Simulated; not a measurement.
# CaO (Lime, Fm-3m): modes against biaxial strain in the (111) plane

Aim: how do the optical modes of CaO (Lime, Fm-3m) shift and split under this strain?

Method: DFT PBE, scalar-relativistic, plane waves, PAW; PAW set soft_1.

### 1. The starting structure

It takes space group Fm-3m (No. 225, cubic). The conventional cell has a = 4.813 Å, b = 4.813 Å, c = 4.813 Å, α = 90.00°, β = 90.00°, γ = 90.00°. O has 6 Ca at 2.41 Å nearest. Ca has 6 O at 2.41 Å nearest. Farther neighbours and most contacts between anions are not listed.

### 2. Relaxation

Harmonic phonons are second derivatives at a point where the forces vanish, and they are wanted at zero stress, so atoms and cell are relaxed first.

Contents of input.yaml:

```yaml
crystal:
  lattice:
    - [0.0, 2.4065, 2.4065]
    - [2.4065, 0.0, 2.4065]
    - [2.4065, 2.4065, 0.0]
  atoms:
    - { symbol: O, position: [0.5, 0.5, 0.5] }
    - { symbol: Ca, position: [0.0, 0.0, 0.0] }
kpoints:
  mp_grid: { grid: [8, 8, 8] }
hamiltonian:
  xc: pbe
  pseudopotentials: { kind: paw, paw: { folder: soft_1 } }
scf:
  occupations: { method: gaussian, width: 0.02 }
output:
  forces: true
  stress: true
  eigenvalues: true
  write_density: true
  write_potential: true
  elf: true
  volumetric_format: npy
relax:
  adjacent_minimum: "off"
  f_tol: 0.005
  max_steps: 80
  cell: { stress_tol: 0.05 }
```

Command:

```sh
$ dft run input.yaml --threads 4 --pin off --max-ram 10240MiB --backend cpu --events-out ev --progress --plain --runs-dir out
```

Numbers of over 12 decimals in the logs are rounded to 6 here.

Output:

```text
Engine: dft, aarch64-unknown-linux-gnu
Pseudopotentials: kind: paw
Pseudopotential: O, paw, valence charge 6, recommended cutoff 420 eV (normal), soft_1/O.paw
Pseudopotential: Ca, paw, valence charge 10, recommended cutoff 420 eV (normal), soft_1/Ca.paw
Functional definition: PBE
  parameter kappa = 0.804
  parameter beta = 0.066725
  exchange = pbe_x(kappa = kappa, mu = beta*pi^2/3)
  correlation = pbe_c(beta = beta)
Crystal: 2 atoms, lattice volume = 27.873 Å³
Basis set: ecut = 420 eV, 537 PW (Γ), exchange–correlation on 48×48×48 points (8 copies of the dense FFT grid, shifted against one another)
Bands: 12, of which v1, the nominal top of the filled ones, is band 8 counted from 1 (7 counted from 0)
Symmetry: 48 space group operations
Space group: Fm-3m (ITA 225), of the structure as read, at distance tolerance 3.0e-5 Å
k-points: 29 of 512
Non-local potential: O, projectors of the file, l = 0: 2, l = 1: 2, l = 2: 1
Non-local potential: Ca, projectors of the file, l = 0: 3, l = 1: 2, l = 2: 2
PAW form: soft (Blöchl's): semilocal exchange-correlation on the pseudo side does not see the compensation charge
PAW one-centre angular grid: O, 110 points (default); XC on 64 Gauss nodes
PAW one-centre angular grid: Ca, 110 points (default); XC on 64 Gauss nodes
Initial density: superposition of atomic densities (chi_scale 0.1, normalization cell, long waves kept (reshape's long-wave potential 0.00 eV rms))
Initial wavefunctions: pseudopotential atomic-orbital guess
Functional: x = pbe(κ = 0.804, μ = 0.219515), c = pbe(β = 0.066725)
SCF iter   1: F=—  HF=-2388.328897 eV  |F-HF|=—  |Δ(HF+E_count)|=         —  Δρ=1.02e-1  dr2=2.66e0  ethr=3.10e-3  ⟨swp⟩=7.3  Hψ=2436  notcnv=0
preconditioner: auto → none  [insulator: Δε(μ)=1.981 eV  Ē_g=17.581 eV  σ=0.020 eV  W_gap=1.00  n_scr=8 (ndim 8)  ℏωp=26.3 eV  f_vac=0.000  D(μ)=0.00/eV (n_scr^D=0)  ε∞_Penn≈3.2]
SCF iter   2: F=—  HF=-2387.691540 eV  |F-HF|=—  |Δ(HF+E_count)|=   6.37e-1  Δρ=2.12e-2  dr2=1.23e-1  ethr=3.10e-3  ⟨swp⟩=2.7  Hψ=957  notcnv=0
SCF iter   3: F=—  HF=-2387.710838 eV  |F-HF|=—  |Δ(HF+E_count)|=   1.93e-2  Δρ=1.03e-2  dr2=2.61e-2  ethr=7.68e-4  ⟨swp⟩=2.0  Hψ=448  notcnv=0
SCF iter   4: F=—  HF=-2387.727382 eV  |F-HF|=—  |Δ(HF+E_count)|=   1.65e-2  Δρ=7.56e-4  dr2=1.40e-4  ethr=1.63e-4  ⟨swp⟩=2.0  Hψ=552  notcnv=0
SCF iter   5: F=—  HF=-2387.727489 eV  |F-HF|=—  |Δ(HF+E_count)|=   1.07e-4  Δρ=1.79e-4  dr2=4.27e-6  ethr=8.73e-7  ⟨swp⟩=2.1  Hψ=695  notcnv=0
SCF iter   6: F=—  HF=-2387.727508 eV  |F-HF|=—  |Δ(HF+E_count)|=   1.88e-5  Δρ=2.62e-5  dr2=1.20e-7  ethr=2.67e-8  ⟨swp⟩=2.6  Hψ=545  notcnv=0
SCF iter   7: F=-2387.727508 eV  HF=-2387.727508 eV  |F-HF|=3.44e-10  |Δ(HF+E_count)|=   2.20e-8  Δρ=9.68e-7  dr2=1.34e-10  ethr=6.25e-10  ⟨swp⟩=7.9  Hψ=2169  notcnv=0
SCF 1 converged in 7 iterations: F = -2387.727508 eV  dr2 = 1.34e-10
  greatest PAW one-centre occupation: 0.995 electrons in one spin orbital (limit 2), on the Ca atom at site 1 (counted from 0), in its partial waves of l = 0
relax step   1: F+E_penalty+E_count = -2387.72750798 eV  Δ(F+E_penalty+E_count) = +0.000e0 eV  max|allowed force component| = 5.259e-29 eV/Å  Δτ_max = 0.0000 Å  P = +1.191 GPa  Ω = 27.873 Å³  (7 SCF iters, dr2 threshold 1.00e-7 eV, accepted)
Crystal: 2 atoms, lattice volume = 28.231 Å³
Initial density: handed on by an earlier stage of this run
Initial wavefunctions: those handed on with the density
iter 1 solved again at ethr=6.37e-7 eV; its pass at ethr=3.10e-3 eV (dr2=1.02e-4 eV) is discarded
SCF iter   1: F=—  HF=-2387.728049 eV  |F-HF|=—  |Δ(HF+E_count)|=         —  Δρ=6.18e-4  dr2=9.17e-5  ethr=6.37e-7  ⟨swp⟩=2.0  Hψ=2496  notcnv=0
preconditioner: auto → none  [insulator: Δε(μ)=3.664 eV  Ē_g=18.048 eV  σ=0.020 eV  W_gap=1.00  n_scr=8 (ndim 8)  ℏωp=26.1 eV  f_vac=0.000  D(μ)=0.00/eV (n_scr^D=0)  ε∞_Penn≈3.1]
SCF iter   2: F=—  HF=-2387.728066 eV  |F-HF|=—  |Δ(HF+E_count)|=   1.71e-5  Δρ=2.47e-4  dr2=1.27e-5  ethr=5.73e-7  ⟨swp⟩=2.3  Hψ=574  notcnv=0
SCF iter   3: F=—  HF=-2387.728076 eV  |F-HF|=—  |Δ(HF+E_count)|=   1.01e-5  Δρ=1.33e-4  dr2=4.37e-6  ethr=7.94e-8  ⟨swp⟩=2.9  Hψ=575  notcnv=0
SCF iter   4: F=—  HF=-2387.728077 eV  |F-HF|=—  |Δ(HF+E_count)|=   8.07e-7  Δρ=9.57e-5  dr2=1.97e-6  ethr=2.73e-8  ⟨swp⟩=2.0  Hψ=464  notcnv=0
SCF iter   5: F=—  HF=-2387.728077 eV  |F-HF|=—  |Δ(HF+E_count)|=   1.98e-7  Δρ=3.57e-5  dr2=2.65e-7  ethr=1.23e-8  ⟨swp⟩=1.9  Hψ=391  notcnv=0
SCF iter   6: F=-2387.728077 eV  HF=-2387.728077 eV  |F-HF|=6.95e-9  |Δ(HF+E_count)|=   1.03e-8  Δρ=6.96e-6  dr2=9.98e-9  ethr=1.25e-9  ⟨swp⟩=7.2  Hψ=1670  notcnv=0
SCF 2 converged in 6 iterations: F = -2387.728077 eV  dr2 = 9.98e-9
relax step   2: F+E_penalty+E_count = -2387.72807672 eV  Δ(F+E_penalty+E_count) = -5.687e-4 eV  max|allowed force component| = 4.848e-30 eV/Å  Δτ_max = 0.0000 Å  P = -0.222 GPa  Ω = 28.231 Å³  energy of the carried Pulay correction = -4.983e-4 eV  (6 SCF iters, dr2 threshold 2.00e-7 eV, accepted)
Crystal: 2 atoms, lattice volume = 28.175 Å³
iter 1 solved again at ethr=1.54e-8 eV; its pass at ethr=3.10e-3 eV (dr2=2.47e-6 eV) is discarded
SCF iter   1: F=—  HF=-2387.728175 eV  |F-HF|=—  |Δ(HF+E_count)|=         —  Δρ=9.91e-5  dr2=2.25e-6  ethr=1.54e-8  ⟨swp⟩=2.0  Hψ=2415  notcnv=0
preconditioner: auto → none  [insulator: Δε(μ)=3.657 eV  Ē_g=18.054 eV  σ=0.020 eV  W_gap=1.00  n_scr=8 (ndim 8)  ℏωp=26.2 eV  f_vac=0.000  D(μ)=0.00/eV (n_scr^D=0)  ε∞_Penn≈3.1]
SCF iter   2: F=—  HF=-2387.728195 eV  |F-HF|=—  |Δ(HF+E_count)|=   2.02e-5  Δρ=3.79e-5  dr2=3.08e-7  ethr=1.41e-8  ⟨swp⟩=2.0  Hψ=543  notcnv=0
SCF iter   3: F=—  HF=-2387.728195 eV  |F-HF|=—  |Δ(HF+E_count)|=   2.34e-7  Δρ=2.83e-5  dr2=1.96e-7  ethr=7.70e-10  ⟨swp⟩=8.5  Hψ=2245  notcnv=0
SCF iter   4: F=-2387.728195 eV  HF=-2387.728195 eV  |F-HF|=4.18e-9  |Δ(HF+E_count)|=   1.01e-8  Δρ=1.06e-5  dr2=2.01e-8  ethr=7.70e-10  ⟨swp⟩=5.0  Hψ=1816  notcnv=0
SCF 3 converged in 4 iterations: F = -2387.728195 eV  dr2 = 2.01e-8
relax step   3: F+E_penalty+E_count = -2387.72819531 eV  Δ(F+E_penalty+E_count) = -1.186e-4 eV  max|allowed force component| = 5.325e-30 eV/Å  Δτ_max = 0.0000 Å  P = -0.003 GPa  Ω = 28.175 Å³  energy of the carried Pulay correction = -4.196e-4 eV  (4 SCF iters, dr2 threshold 1.23e-7 eV, accepted)
Initial wavefunctions: pseudopotential atomic-orbital guess (no wavefunctions were taken with the density)
iter 1 solved again at ethr=3.31e-6 eV; its pass at ethr=3.10e-3 eV (dr2=5.30e-4 eV) is discarded
SCF iter   1: F=—  HF=-2387.728532 eV  |F-HF|=—  |Δ(HF+E_count)|=         —  Δρ=8.86e-5  dr2=1.16e-7  ethr=3.31e-6  ⟨swp⟩=2.5  Hψ=3232  notcnv=0
eigensolver tolerance schedule: the retry pair's looser diagonalisation over-reported the residual by 4585.36 of it (diagonalisation noise at an unbounded share of the residual, at the tolerance the schedule requests for it); recorded, not acted on — ethr = c·dr2/N_el stays at c = 1.0e-1
SCF iter   2: F=—  HF=-2387.728570 eV  |F-HF|=—  |Δ(HF+E_count)|=   3.73e-5  Δρ=4.38e-5  dr2=3.09e-8  ethr=7.22e-10  ⟨swp⟩=2.1  Hψ=585  notcnv=0
SCF iter   3: F=—  HF=-2387.728575 eV  |F-HF|=—  |Δ(HF+E_count)|=   5.42e-6  Δρ=1.33e-5  dr2=3.85e-8  ethr=1.93e-10  ⟨swp⟩=2.0  Hψ=449  notcnv=0
SCF iter   4: F=—  HF=-2387.728575 eV  |F-HF|=—  |Δ(HF+E_count)|=   4.15e-8  Δρ=2.12e-6  dr2=4.64e-10  ethr=1.93e-10  ⟨swp⟩=2.0  Hψ=451  notcnv=0
SCF iter   5: F=-2387.728575 eV  HF=-2387.728575 eV  |F-HF|=3.18e-11  |Δ(HF+E_count)|=   3.24e-9  Δρ=3.14e-7  dr2=1.89e-11  ethr=1.00e-12  ⟨swp⟩=4.0  Hψ=1463  notcnv=0
SCF 4 converged in 5 iterations: F = -2387.728575 eV  dr2 = 1.89e-11
relax step   4: F+E_penalty+E_count = -2387.72857507 eV  Δ(F+E_penalty+E_count) = -3.798e-4 eV  max|allowed force component| = 7.954e-30 eV/Å  Δτ_max = 0.0000 Å  P = +0.029 GPa  Ω = 28.175 Å³  stress off target by 2.94e-2 GPa  SCF on the basis re-selected at this cell (its energy is not comparable with the rows above)  (5 SCF iters)
basis re-selected at this cell: Δ(F+E_penalty+E_count) = -3.798e-4 eV, ΔP = +0.032 GPa vs the last step (what re-selecting the basis moved, of the pressure what is left beyond the Pulay correction that the steps carried, after the strain that the cell walked since its last selection, with what the two solves' SCF thresholds leave and, on support functions, any second-order correction that the steps lacked; it is no m [...]
SCF converged after 5 iterations
Free energy (F): -2387.728575 eV
Harris-Foulkes:  -2387.728575 eV  (|F-HF|=3.18e-11)
Internal energy: -2387.728575 eV  (E = F + TS)
E sigma→0 (E₀):  -2387.728575 eV
Fermi energy:    9.368235 eV
--- Per-component energies (eV) ---
  E_band       = -103.792184
  E_kinetic    = 425.015121
  E_local      = -899.688057  (includes V_loc(G=0)·N_el)
  E_nonlocal   = 142.388532
  E_hartree    = 298.218002
  E_xc         = -201.630066
  E_vxc        = -252.961134  (∫ρ·V_xc dr)
  E_paw        = -1027.689146  (= ΣΔE_a)
  E_vpaw       = -114.983354  (= ΣTr[D̂ρ^β])
  E_aug_tail   = 0.000746  (compensation charges beyond the density's cutoff)
  E_ewald      = -1124.343707
  E_smearing   = -0.000000  (= −TS)
  E_closure    = -0.000000  (closes the sum)
  Σ components = -2387.728575   (vs F -2387.728575, Δ=0.00e0)
--- Forces (eV/Å), atoms counted from 1 ---
  atom   1  O      0.00000000    -0.00000000    -0.00000000
  atom   2  Ca    -0.00000000     0.00000000     0.00000000
  max |Σ_I F_I| component: 1.46e-29 eV/Å
--- Stress (GPa, compression-positive) ---
        0.029369      -0.000000      -0.000000
       -0.000000       0.029369      -0.000000
       -0.000000      -0.000000       0.029369
  P = ⅓ Tr σ = 0.0294 GPa (0.294 kbar)
--- Band table (eV; the first three rows and the last of 29) ---
  k-point 0: bands = [... 4 lower, -7.9482, 7.5395, 7.5395, 7.5395, 12.1495, 13.7393, 13.7393, 13.7393]
  k-point 1: bands = [... 4 lower, -7.7438, 7.0123, 7.3363, 7.3363, 12.8292, 13.6973, 13.9970, 13.9970]
  k-point 2: bands = [... 4 lower, -7.3222, 6.0294, 6.8997, 6.8997, 13.7550, 14.2812, 14.6727, 14.6727]
  k-point 28: bands = [... 4 lower, -7.3556, 6.2835, 6.4840, 6.4840, 13.8148, 13.8148, 15.8252, 16.9768]
--- Relaxed structure (3 steps of the walk, 3 accepted, 1 SCFs on fresh bases) ---
  F+E_penalty+E_count = -2387.72857507 eV   max|allowed force component| = 7.954e-30 eV/Å   (the final SCF, on the basis selected at the relaxed cell)
  cell:  # Å, volume = 28.1745 Å³
    - [0, 2.415139, 2.415139]
    - [2.415139, 0, 2.415139]
    - [2.415139, 2.415139, 0]
  atoms:
    - { symbol: O, position: [0.5, 0.5, 0.5] }
    - { symbol: Ca, position: [0, 0, 0] }
```

It took 1.3 s on 4 threads of Arm Neoverse V1, shared host; peak memory 0.28 GiB; 3.9 s of CPU time.

The steps of the relaxation:

```tsv
step	energy less that of the first step (eV)	largest force component (eV/Å)	pressure (GPa)	volume (Å³)
1	0.0000	0.0000	1.19	27.87
2	-0.0006	0.0000	-0.22	28.23
3	-0.0007	0.0000	0.00	28.17
4*	-0.0011	0.0000	0.03	28.17
```

Relaxation steps marked * repeat the geometry before them on a plane-wave basis chosen anew for their cell, so energy and pressure can jump there.

Forces are held to the 48 operations that the run works with; a distortion that breaks them can't arise in this run.

```tsv
conventional cell, symmetrised	before	after	change
a (Å)	4.813	4.830	+0.4 %
b (Å)	4.813	4.830	+0.4 %
c (Å)	4.813	4.830	+0.4 %
volume (Å³/atom)	13.94	14.09	+1.1 %
```

Final coordinates:

```xyz
2
Lattice="0.0000 2.4151 2.4151 2.4151 0.0000 2.4151 2.4151 2.4151 0.0000" Properties=species:S:1:pos:R:3 pbc="T T T"
O     2.4151    2.4151    2.4151
Ca    0.0000    0.0000    0.0000
```

This step gave:

```yaml
pressure: 0.02937 GPa
gap_on_the_k_mesh: 3.658 eV
volume_per_atom: 14.09 Å³
```

Electrostatic potential energy in the ac plane of the conventional cell at fractional y = 0.000, with atoms of O and Ca within 0.2 Å of it. With pseudopotentials it is smooth inside the atoms' cores, unlike the true potential.

Values in eV, 14 rows by 14 columns, each cell a mean:
```
-55 -40 -10   6  10  -6 -28 -32 -19   7   9  -1 -25 -52
-30 -17  -1   8  11   8  -6 -11   2  11  10   4  -8 -25
 -2   2   6   9  11  11  10  10  11  11  10   8   4  -1
  8   9  10  10   9   8   6   5   7   9  10  10  10   9
  4  10  11  10   6  -1 -10 -13  -5   4   9  11  11   7
-23  -9  10   9   2 -17 -40 -45 -29  -5   7  11   2 -19
-38 -23   4   8  -2 -30 -55 -56 -45 -13   5  10 -11 -32
-32 -19   7   9  -1 -25 -52 -55 -40 -10   6  10  -6 -28
-11   2  11  10   4  -8 -25 -30 -17  -1   8  11   8  -6
 10  11  11  10   8   4  -1  -2   2   6   9  11  11  10
  5   7   9  10  10  10   9   8   9  10  10   9   8   6
-13  -5   4   9  11  11   7   4  10  11  10   6  -1 -10
-45 -29  -5   7  11   2 -19 -23  -9  10   9   2 -17 -40
-56 -45 -13   5  10 -11 -32 -38 -23   4   8  -2 -30 -55
```
Columns run along a (4.8 Å; values clipped at the 3rd and 97th percentile), rows up along c (4.8 Å), edges of the conventional cell, whose origin can differ from the input's. Atoms in or near the plane, at fractional coordinates: O at (0.50, 0.00), O at (0.00, 0.50), Ca at (0.00, 0.00), Ca at (0.50, 0.50).

ELF in the ac plane of the conventional cell at fractional y = 0.000, with atoms of O and Ca within 0.2 Å of it. It is the smooth field of the valence electrons, not physical close to the nuclei.

Values, 14 rows by 14 columns, each cell a mean:
```
0.81 0.84 0.60 0.16 0.50 0.79 0.67 0.60 0.78 0.70 0.24 0.35 0.79 0.83
0.82 0.73 0.36 0.10 0.41 0.73 0.79 0.79 0.78 0.60 0.19 0.18 0.60 0.79
0.39 0.26 0.08 0.06 0.22 0.41 0.50 0.51 0.46 0.31 0.10 0.05 0.18 0.35
0.25 0.22 0.15 0.07 0.06 0.10 0.16 0.19 0.13 0.07 0.05 0.10 0.19 0.24
0.71 0.66 0.48 0.15 0.08 0.36 0.60 0.65 0.50 0.20 0.07 0.31 0.60 0.70
0.74 0.79 0.66 0.22 0.26 0.73 0.84 0.84 0.81 0.50 0.13 0.46 0.78 0.78
0.45 0.74 0.71 0.25 0.39 0.82 0.81 0.78 0.84 0.65 0.19 0.51 0.79 0.60
0.60 0.78 0.70 0.24 0.35 0.79 0.83 0.81 0.84 0.60 0.16 0.50 0.79 0.67
0.79 0.78 0.60 0.19 0.18 0.60 0.79 0.82 0.73 0.36 0.10 0.41 0.73 0.79
0.51 0.46 0.31 0.10 0.05 0.18 0.35 0.39 0.26 0.08 0.06 0.22 0.41 0.50
0.19 0.13 0.07 0.05 0.10 0.19 0.24 0.25 0.22 0.15 0.07 0.06 0.10 0.16
0.65 0.50 0.20 0.07 0.31 0.60 0.70 0.71 0.66 0.48 0.15 0.08 0.36 0.60
0.84 0.81 0.50 0.13 0.46 0.78 0.78 0.74 0.79 0.66 0.22 0.26 0.73 0.84
0.78 0.84 0.65 0.19 0.51 0.79 0.60 0.45 0.74 0.71 0.25 0.39 0.82 0.81
```
Columns run along a (4.8 Å), rows up along c (4.8 Å), edges of the conventional cell, whose origin can differ from the input's. Atoms in or near the plane, at fractional coordinates: O at (0.50, 0.00), O at (0.00, 0.50), Ca at (0.00, 0.00), Ca at (0.50, 0.50).

Valence density in the ac plane of the conventional cell at fractional y = 0.000, with atoms of O and Ca within 0.2 Å of it. It is the smooth field of the valence electrons, not physical close to the nuclei.

Ten even steps from '0' (0.1 e/Å³) to '9' (7.5 e/Å³), each cell a mean:
```
74100267300026
32000022100012
00000000000000
00000000000000
10000011000000
42000245300013
94100378510027
73000267410026
21000123200002
00000000000000
00000000000000
10000001000001
53000134200024
85100279410037
```
Columns run along a (4.8 Å), rows up along c (4.8 Å), edges of the conventional cell, whose origin can differ from the input's. Atoms in or near the plane, at fractional coordinates: O at (0.50, 0.00), O at (0.00, 0.50), Ca at (0.00, 0.00), Ca at (0.50, 0.50).

In this step the volume went from 13.94 to 14.09 Å³/atom.

### 3. Tight relaxation

Phonons need small forces and stress, so the relaxation is finished with tight tolerances on 8×8×8 k points.

input.yaml, the sections that differ from step 2:

```yaml
crystal:
  lattice:
    - [0.0, 2.4151388994, 2.4151388994]
    - [2.4151388994, 0.0, 2.4151388994]
    - [2.4151388994, 2.4151388994, 0.0]
  atoms:
    - { symbol: O, position: [0.5, 0.5, 0.5] }
    - { symbol: Ca, position: [0.0, 0.0, 0.0] }
scf:
  occupations: { method: fixed }
output:
  forces: true
  stress: true
  eigenvalues: true
relax:
  adjacent_minimum: "off"
  f_tol: 0.001
  max_steps: 60
  cell: { stress_tol: 0.01 }
# kpoints, hamiltonian: as in step 2
```

Output:

```text
[...]
Crystal: 2 atoms, lattice volume = 28.175 Å³
Basis set: ecut = 420 eV, 537 PW (Γ), exchange–correlation on 48×48×48 points (8 copies of the dense FFT grid, shifted against one another)
Bands: 12, of which v1, the nominal top of the filled ones, is band 8 counted from 1 (7 counted from 0)
Symmetry: 48 space group operations
[...]
k-points: 29 of 512
[...]
k-point 28: bands = [... 4 lower, -7.3591, 6.2804, 6.4805, 6.4805, 13.8102, 13.8102, 15.8194, 16.9710]
--- Relaxed structure (2 steps of the walk, 2 accepted, 1 SCFs on fresh bases) ---
[...]
cell:  # Å, volume = 28.1837 Å³
    - [0, 2.415403, 2.415403]
    - [2.415403, 0, 2.415403]
    - [2.415403, 2.415403, 0]
  atoms:
    - { symbol: O, position: [0.5, 0.5, 0.5] }
    - { symbol: Ca, position: [0, 0, 0] }
[key lines of the parts left out:]
SCF converged after 7 iterations
Free energy (F): -2387.728563 eV
Fermi energy:    7.535919 eV
P = ⅓ Tr σ = -0.0053 GPa (-0.053 kbar)
```

Run time: 0.92 s. Hardware: 4 threads; peak memory 0.27 GiB; 2.8 s of CPU time.

Little changed from the start: no atom moved by 0.005 Å and no cell edge by 0.1 %.

This step gave:

```yaml
pressure: -0.005299 GPa
```

The forces vanish by symmetry and the pressure is -0.005 GPa, within the tolerances set. The cell now holds 14.09 Å³/atom.

(Part 1 of 3 ends here.)

[Logs are printed without paths, hosts, clocks, repeated set-up lines and the standing remarks that a program may print on its own settings, such as how far it seeks lower states.]

[Hosts, paths, dates, database ids (printed as entryN), source tags and the programs' standing remarks are cut or masked in the printed files.]
